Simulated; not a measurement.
# Formation energy and levels of the hydrogen interstitial H_i (7-fold void) in MgB2C2 (Pnnm)

Charge states of H_i (7-fold void) in MgB2C2 (Pnnm), set against the band edges. Model: a cell of 60 host atoms with 1 H put in.

Program: an electronic-structure code. Level of theory: place-levels on PBEsol runs: charge-transition levels and formation energies with image-charge correction and potential alignment at the atomic sites; PAW set soft_1. Results are calculated unless marked as measured.

### Step 1. The structure

The cell holds 61 atoms: 12 Mg, 24 B, 24 C and 1 H. Its edges and angles: a = 8.528 Å, b = 8.528 Å, c = 8.298 Å, α = 90.0°, β = 90.0°, γ = 65.6°. It derives from MgB2C2 (space group Pnnm). Nearest the centre at fractional (0.770, 0.185, 0.168): H61 at 0.00 Å, C15 at 2.12 Å, B32 at 2.12 Å, C13 at 2.12 Å, B6 at 2.12 Å, B12 at 2.13 Å, C38 at 2.25 Å, C18 at 2.26 Å.

As a file:

```xyz
61
Lattice="4.6171 7.1705 0.0000 -4.6171 7.1705 0.0000 0.0000 0.0000 8.2978" Properties=species:S:1:pos:R:3 pbc="T T T"
Mg   -2.3086    3.5853    1.3830
Mg    2.3086    3.5853    1.3830
Mg    0.0000    0.0000    0.0000
Mg    0.0000    7.1705    0.0000
B    -0.5350    5.2316    1.3830
B    -0.5350   12.4022    1.3830
B     0.5350    1.9389    1.3830
B     0.5350    9.1095    1.3830
B    -1.7736    8.8169    0.0000
B     2.8435    8.8169    0.0000
B    -2.8435    5.5242    0.0000
B     1.7736    5.5242    0.0000
C    -0.9958    1.5834    1.3830
C    -0.9958    8.7539    1.3830
C     0.9958    5.5872    1.3830
C     0.9958   12.7577    1.3830
C    -1.3127    5.1686    0.0000
C     3.3044    5.1686    0.0000
C    -3.3044    9.1724    0.0000
C     1.3127    9.1724    0.0000
Mg   -2.3086    3.5853    4.1489
Mg    2.3086    3.5853    4.1489
Mg    0.0000    0.0000    2.7659
Mg    0.0000    7.1705    2.7659
B    -0.5350    5.2316    4.1489
B    -0.5350   12.4022    4.1489
B     0.5350    1.9389    4.1489
B     0.5350    9.1095    4.1489
B    -1.7736    8.8169    2.7659
B     2.8435    8.8169    2.7659
B    -2.8435    5.5242    2.7659
B     1.7736    5.5242    2.7659
C    -0.9958    1.5834    4.1489
C    -0.9958    8.7539    4.1489
C     0.9958    5.5872    4.1489
C     0.9958   12.7577    4.1489
C    -1.3127    5.1686    2.7659
C     3.3044    5.1686    2.7659
C    -3.3044    9.1724    2.7659
C     1.3127    9.1724    2.7659
Mg   -2.3086    3.5853    6.9148
Mg    2.3086    3.5853    6.9148
Mg    0.0000    0.0000    5.5318
Mg    0.0000    7.1705    5.5318
B    -0.5350    5.2316    6.9148
B    -0.5350   12.4022    6.9148
B     0.5350    1.9389    6.9148
B     0.5350    9.1095    6.9148
B    -1.7736    8.8169    5.5318
B     2.8435    8.8169    5.5318
B    -2.8435    5.5242    5.5318
B     1.7736    5.5242    5.5318
C    -0.9958    1.5834    6.9148
C    -0.9958    8.7539    6.9148
C     0.9958    5.5872    6.9148
C     0.9958   12.7577    6.9148
C    -1.3127    5.1686    5.5318
C     3.3044    5.1686    5.5318
C    -3.3044    9.1724    5.5318
C     1.3127    9.1724    5.5318
H     2.7017    6.8437    1.3918
```

The host's dielectric constants go in as inputs: (10.49, 6.47, 9.36) for the electrons alone, (15.97, 10.30, 13.23) with the ions, from a response run on this crystal (DFPT, PBEsol) at that run's own cell.

The cell's shortest repeat is 8.3 Å.

### Step 2. Charge states

A transition level is the Fermi level at which two charge states cost the same, so each charge needs its own total energy, at its own relaxed structure.

Each atom starts 0.05 Å or so off its site in a random direction: a symmetric start keeps its symmetry, and would miss off-centre moves and Jahn–Teller distortions. Forces are taken at the zone centre alone. The cell holds 1 electron more than the neutral one, with a uniform background that keeps it neutral on the whole.

The sampling was tested on the host first: at the k-points planned (1x1x1 Gamma-centred) its energy lies -0.011 eV an atom from the dense-mesh value, under the bound of 0.02 eV set for this test; that bounds the host's error, not the defect's.

One state's input; the others differ in charge, spin, start and seed, and in occupations where the table says so.

File qm1.relax_smeared/input.yaml:

```yaml
crystal:
  lattice:
    - [4.61713647, 7.17054466, 0.0]
    - [-4.61713647, 7.17054466, 0.0]
    - [0.0, 0.0, 2.76592291]
  atoms:
    - { symbol: Mg, position: [0.0, 0.5, 0.5] }
    - { symbol: Mg, position: [0.5, 0.0, 0.5] }
    - { symbol: Mg, position: [0.0, 0.0, 0.0] }
    - { symbol: Mg, position: [0.5, 0.5, 0.0] }
    - { symbol: B, position: [0.30686821, 0.42273103, 0.5] }
    - { symbol: B, position: [0.80686821, 0.92273103, 0.5] }
    - { symbol: B, position: [0.19313179, 0.07726897, 0.5] }
    - { symbol: B, position: [0.69313179, 0.57726897, 0.5] }
    - { symbol: B, position: [0.42273103, 0.80686821, 0.0] }
    - { symbol: B, position: [0.92273103, 0.30686821, 0.0] }
    - { symbol: B, position: [0.07726897, 0.69313179, 0.0] }
    - { symbol: B, position: [0.57726897, 0.19313179, 0.0] }
    - { symbol: C, position: [0.002565, 0.21825059, 0.5] }
    - { symbol: C, position: [0.502565, 0.71825059, 0.5] }
    - { symbol: C, position: [0.497435, 0.28174941, 0.5] }
    - { symbol: C, position: [0.997435, 0.78174941, 0.5] }
    - { symbol: C, position: [0.21825059, 0.502565, 0.0] }
    - { symbol: C, position: [0.71825059, 0.002565, 0.0] }
    - { symbol: C, position: [0.28174941, 0.997435, 0.0] }
    - { symbol: C, position: [0.78174941, 0.497435, 0.0] }
  supercell: [1, 1, 3]
  defects:
    - { interstitial: { symbol: H, position: [0.769781, 0.184633, 0.167734] } }
total_charge: -1
basis:
  ecutwfc: 420
  xc_grid: 2
hamiltonian:
  xc: pbesol
  pseudopotentials: { kind: paw, paw: { folder: soft_1 }, xc_functional: pbe }
kpoints:
  mp_grid: { grid: [1, 1, 1] }
scf:
  occupations: { method: fermi_dirac, width: 0.01 }
  max_iter: 100
output:
  forces: true
  charged_corrections:
    epsilon: [10.49, 6.47, 9.36]
    static_epsilon: [15.97, 10.3, 13.23]
relax:
  f_tol: 0.01
  max_steps: 80
  random_displacement: { amplitude: 0.05, seed: 836 }
checkpoint:
  write: "../qm1.relax_smeared.run"
  compress: false
  write_wavefunctions: true
  write_every: 100000
```

Started as:

```sh
> dft run input.yaml --threads 4 --pin off --max-ram 7536MiB --backend cpu --events-out ev --progress --plain --runs-dir out
```

The run of this state that the levels use, under PBEsol:

File qm1.point/input.yaml:

```yaml
crystal:
  checkpoint: "../qm1.relax_smeared.run"
  host: checkpoint
total_charge: -1
basis:
  ecutwfc: 420
  xc_grid: 2
hamiltonian:
  xc: pbesol
  pseudopotentials: { kind: paw, paw: { folder: soft_1 }, xc_functional: pbe }
kpoints:
  mp_grid: { grid: [1, 1, 1] }
scf:
  occupations: { method: fermi_dirac, width: 0.01 }
  max_iter: 100
output:
  forces: true
  eigenvalues: true
  charged_corrections:
    epsilon: [10.49, 6.47, 9.36]
    static_epsilon: [15.97, 10.3, 13.23]
    defect_position: [0.769781, 0.184633, 0.167734]
  eigenstates: { localisation: true }
  populations: true
  band_densities: [{ bands: [v1, v1] }, { bands: [c1, c1] }]
  write_density: true
  write_potential: true
  volumetric_format: npy
  elf: true
checkpoint:
  read: "../qm1.relax_smeared.run"
  write: "../qm1.point.run"
  compress: false
  write_wavefunctions: false
  write_every: 100000
```

Relaxations under PBEsol at the zone centre alone; times on 4 threads of Arm Neoverse V1, shared host:

```csv
charge,moment (μB),occupations,outcome,steps,largest displacement against the far atoms (Å),time
−1,0,fermi-dirac,converged,18,1.48,45 s
+1,0,fermi-dirac,converged,15,0.84,35 s
```

Single points under PBEsol at the zone centre alone; times on 4 threads of Arm Neoverse V1, shared host:

```csv
charge,moment (μB),occupations,outcome,time
−1,0,fermi-dirac,converged,2.8 s
+1,0,fermi-dirac,converged,2.6 s
```

Distances (Å) from H61 to the nearest atoms after relaxation with PBEsol:

```csv
charge,moment (μB),1.,2.,3.,4.,5.,6.
−1,0,B 1.37,B 1.71,Mg 2.26,C 2.30,Mg 2.33,C 2.37
+1,0,C 1.15,B 1.98,B 1.98,Mg 2.12,Mg 2.12,B 2.43
```

### Step 3. place-levels, PBEsol

A charged cell interacts with its images and the background, and its potential has another zero than the host's. place-levels removes the first by a point-charge model, screened by the static dielectric constant since the ions have relaxed around the charge, and the second by comparing potentials at atoms far from the defect.

The host is a run of the defect-free crystal in the same cutoffs, grids and k-points, so that basis and sampling errors cancel in part in the differences. Its band edges come from a run of the primitive cell that searches the zone for them. The host is run in a cell of 20 atoms on a matching mesh. Chemical potentials are energies per atom of H (H2 molecule), run with the same functional and cutoff.

File levels.point.yaml:

```yaml
host:
  run: host.point.run
  levels_from: { run: edges.point.run }
states: [qm1.point.run, qp1.point.run]
geometry_from:
  qm1.point.run: qm1.relax_smeared.run
  qp1.point.run: qp1.relax_smeared.run
  host.point.run: host.relax.run
chemical_potentials:
  H:
    energy: -15.609228
    dataset: "<sha256 of the dataset>"
epsilon: [10.49, 6.47, 9.36]
static_epsilon: [15.97, 10.3, 13.23]
vertical:
  - { from: qm1.point.run, to: qm1.point_neutral.run }
  - { from: qp1.point.run, to: qp1.point_neutral.run }
```

Started as:

```sh
> dft place-levels levels.point.yaml -- --threads 4 --pin off --max-ram 7536MiB
```

Numbers of over 12 decimals in the logs are rounded to 6 here.

What it wrote:

```text
[... repeated set-up lines and file paths are left out, and long positions are rounded to six places ...]
(+1/-1) 0.341 eV above the valence edge, 0.912 eV under the conduction edge
formation energy of charge +1: +0.540 eV with the Fermi level at the valence edge
formation energy of charge -1: +1.223 eV with the Fermi level at the valence edge
vertical -1 to 0: no energy, since no alignment is typed
  the change from vertical[0].from (qm1.point.run) to vertical[0].to (qm1.point_neutral.run): by its potential at epsilon [10.49, 6.47, 9.36] it stands at 0.719 0.624 0.330, with an rms radius of about 5.8 Å (3.4 3.4 3.2 Å across the planes of the cell's [...]
vertical +1 to 0: no energy, since no alignment is typed
  the change from vertical[1].from (qp1.point.run) to vertical[1].to (qp1.point_neutral.run): by its potential at epsilon [10.49, 6.47, 9.36] it stands at 0.238 0.967 0.167, with an rms radius of about 4.4 Å (2.1 2.5 3.0 Å across the planes of the cell's [...]
  edges by pbesol of host.levels_from (edges.point.run), its mesh sampled to repeats of 27.66 Å (the valence edge +0.052 eV and the conduction edge -0.169 eV from those of the host's own run), gap 1.254 eV; the host is sampled to repeats of 8.30 Å
  the defect's cells are sampled to repeats of 8.30 Å, like sampling
  charge +1: -32561.5908 eV with its correction of +0.205 eV, at epsilon [15.97, 10.3, 13.23], aligned at sites: +0.0114 eV, mean over 32 atomic sites at or beyond 4.15 Å from the defect at [0.7698, 0.1846, 0.1677], with -0.004681 for the charge's moments and [...]
  charge -1: -32544.5723 eV with its correction of +0.096 eV, at epsilon [15.97, 10.3, 13.23], aligned at sites: +0.0978 eV, mean over 32 atomic sites at or beyond 4.15 Å from the defect at [0.7698, 0.1846, 0.1677], with +0.000000 for the charge's moments and [...]
  of states[1] (qp1.point.run): it parts from the run at its places by a charge that spreads by about 3 Å along one vector (1.4 Å or more is wide), by its potential at epsilon [10.49, 6.47, 9.36], taken for that of held ions (one typed too small widens it), [...]
  of states[0] (qm1.point.run): it parts from the run at its places by a charge that spreads by about 3.4 Å along one vector (1.3 Å or more is wide), by its potential at epsilon [10.49, 6.47, 9.36], taken for that of held ions (one typed too small widens it), [...]
  of vertical[0].from (qm1.point.run): its only k-point is the zone centre, where a defect's energies can be off by tenths of an eV or more: see "From the zone centre to a mesh" in the quickstart; [...]
  of vertical[0].to (qm1.point_neutral.run): its only k-point is the zone centre, where a defect's energies can be off by tenths of an eV or more: see "From the zone centre to a mesh" in the quickstart; [...]
  of vertical[1].from (qp1.point.run): its only k-point is the zone centre, where a defect's energies can be off by tenths of an eV or more: see "From the zone centre to a mesh" in the quickstart; [...]
  of vertical[1].to (qp1.point_neutral.run): its only k-point is the zone centre, where a defect's energies can be off by tenths of an eV or more: see "From the zone centre to a mesh" in the quickstart; [...]
```

The job ended after 0.25 s (4 threads of Arm Neoverse V1, shared host).

Levels between the charges placed, in eV above the valence top:

```
        gap (eV)  (+1/−1)
PBEsol      1.25     0.34
```

Corrections by state:

```csv
charge,moment (μB),image terms and alignment (eV),band filling (eV),ε used,"over the lowest of its charge, as the program ranks them, band filling apart (eV)"
+1,0.0,0.205,-,"principal values (10.30, 13.23, 15.97)",0.000
−1,0.0,0.096,-,"principal values (10.30, 13.23, 15.97)",0.000
```

The charged structures listed were also run neutral, and place-levels reads from each pair, by the potential or the spins, how wide the charge is by which they differ; that can be the carrier of either run.

| charge | rms radius (Å) | spread where it is widest against the cell (Å) | wide from (Å) | reading |
| --- | --- | --- | --- | --- |
| +1 | 4.4 | 2.97 | 1.44 | wide |
| −1 | 5.8 | 3.42 | 1.34 | wide |

The neutral runs of these pairs need not share the spin of the lowest neutral state, and very wide values only mean spread over the cell.

From the program's caveats on the states, each cut to its opening words:

- charge +1: it parts from the run at its places by a charge that spreads by about 3 Å along one vector (1.4 Å or more is wide), by its potential at epsilon [10.49, 6.47, [...]
- charge +1, −1: its only k-point is the zone centre, where a defect's energies can be off by tenths of an eV or more
- charge +1: its displacements don't fall off away from the defect: farther atoms stand 0.026 Å off the host's places
- charge −1: it parts from the run at its places by a charge that spreads by about 3.4 Å along one vector (1.3 Å or more is wide), by its potential at epsilon [10.49, 6.47, [...]
- charge −1: its displacements don't fall off away from the defect: farther atoms stand 0.047 Å off the host's places

Chemical potentials of the elements' reference phases, run alike. Formation energy by charge state (elemental references; gap 1.25 eV):

| charge | at valence top (eV) | at conduction bottom (eV) | correction included (eV) |
| --- | --- | --- | --- |
| +1 | 0.54 | 1.79 | 0.21 |
| −1 | 1.22 | -0.03 | 0.10 |

(Fermi level (eV), lowest formation energy (eV)): (0.00, 0.54), (0.11, 0.65), (0.23, 0.77), (0.34, 0.88), (0.46, 0.77), (0.57, 0.65), (0.68, 0.54), (0.80, 0.42), (0.91, 0.31), (1.03, 0.20), (1.14, 0.08), (1.25, -0.03)

### Step 4. Outcome

```yaml
gap_of_the_host: 1.25 eV (PBEsol)
level_plus_1_minus_1: 0.34 eV above the valence top
lowest_of_the_charges_placed_just_above_the_valence_top_0p02_ev: +1
lowest_of_the_charges_placed_just_below_the_conduction_bottom_0p02_ev: −1
lowest_formation_energy_at_mid_gap_of_the_charges_run_elemental_references: 0.60 eV
```

**Reading.** Of the charges placed (−1 and +1), the lowest changes at 0.34 eV (+1/−1) above the valence top, in a gap of 1.25 eV. Charge 0 is missing from the list. Charges above +1 and below −1 were not placed, so these runs say nothing of levels that involve them. States placed: +1 at 0 μB; −1 at 0 μB. Other spin states or structures, where not listed, weren't placed. At charge −1 and +1 the atom put in ends up to 1.5 Å from its starting place, so the name tells the start alone and the levels can join different sites. H is taken at its element; compounds, which aren't counted here, bound the chemical potentials and would shift these formation energies. Limits: sampling at the zone centre alone can move energies of charged and open-shell states by tenths of an eV or more in cells of this size; the images are only 8.3 Å apart; PBEsol makes the gap too small and tends to spread out bound carriers.

[Logs are printed without paths, hosts, clocks, repeated set-up lines and the standing remarks that a program may print on its own settings, such as how far it seeks lower states.]

[Hosts, paths, dates, database ids (printed as entryN), source tags and the programs' standing remarks are cut or masked in the printed files.]

[Where a table of states has a column of steps, it counts the stored structures, which are thinned; the runs took as many ionic steps or more.]

[A defect's name tells the site on which it was built; relaxed atoms can leave that site.]

[For some hosts the program warned that the k-mesh of the response run may be too coarse for force constants and the static dielectric constant; such warnings are not shown here.]
